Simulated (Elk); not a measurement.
BaO (Fm-3m): refractive index against wavelength

The refractive index of BaO (Fm-3m) below the direct gap (1.81 eV on the mesh) is read from one computed spectrum, n = √(Re ε).

It takes space group Fm-3m (No. 225, cubic). The conventional cell has a = 5.500 Å, b = 5.500 Å, c = 5.500 Å, α = 90.00°, β = 90.00°, γ = 90.00°. Ba on site a has 6 O at 2.75 Å as nearest neighbours. O on site b has 6 Ba at 2.75 Å as nearest neighbours.

Method: Elk 11.2.3 (patched build), LDA, independent particles, k-mesh 10×10×10, Lorentzian half width 0.15 eV.

Launch of the response step: `OMP_NUM_THREADS=4 elk`. The run took 9 s, its band step included, on 4 threads of Arm Neoverse V1, with other jobs on the host.

| wavelength (nm) | photon energy E (eV) | n |
| --- | --- | --- |
| 3000 | 0.413 | 2.1164 |
| 2000 | 0.620 | 2.1212 |
| 1550 | 0.800 | ? |
| 1310 | 0.946 | 2.1331 |
| 1064 | 1.165 | 2.1448 |

In the single-oscillator model n² − 1 = E₀E_d/(E₀² − E²), so 1/(n² − 1) = E₀/E_d − E²/(E₀E_d) is linear in E².

Working, on the rows shown:

| x = E² (eV²) | y = 1/(n² − 1) |
| --- | --- |
| 0.170801 | 0.287427 |
| 0.384302 | 0.285756 |
| 0.895757 | 0.281681 |
| 1.35784 | 0.277765 |

Means: x̄ = 0.70218, ȳ = 0.28316. Σ(x − x̄)(y − ȳ) = -0.006916, Σ(x − x̄)² = 0.8508. Slope = -0.006916 / 0.8508 = -0.008129; intercept = ȳ − slope · x̄ = 0.28887. Turned back into n, the line misses the rows shown by at most 0.00029.

Problem. Fill in the last column of the withheld row.

Solution. At x = 0.63984 the line gives y = 0.28366, that is 2.1273. The run gave 2.1270, so the interpolation is off by 0.00028, 1.0 % of the range in the table.

Refitted with all rows, the slope is -0.008135 and the intercept 0.28889. These give E₀ = √(intercept/−slope) = 5.96 eV and E_d = E₀/intercept = 20.6 eV; E₀ is 3.3 times the direct gap. The electronic limit at long wavelengths, without lattice vibrations, is n = √(1 + 1/intercept) = 2.112. The cell comes from an older database entry, whose edges can be off by a per cent or so. Excitons are left out and so are local fields; LDA gaps are as a rule too small. The values come from a sum over the points of one k-mesh and carry its error, which grows as the direct gap shrinks. Spin-orbit coupling is left out.
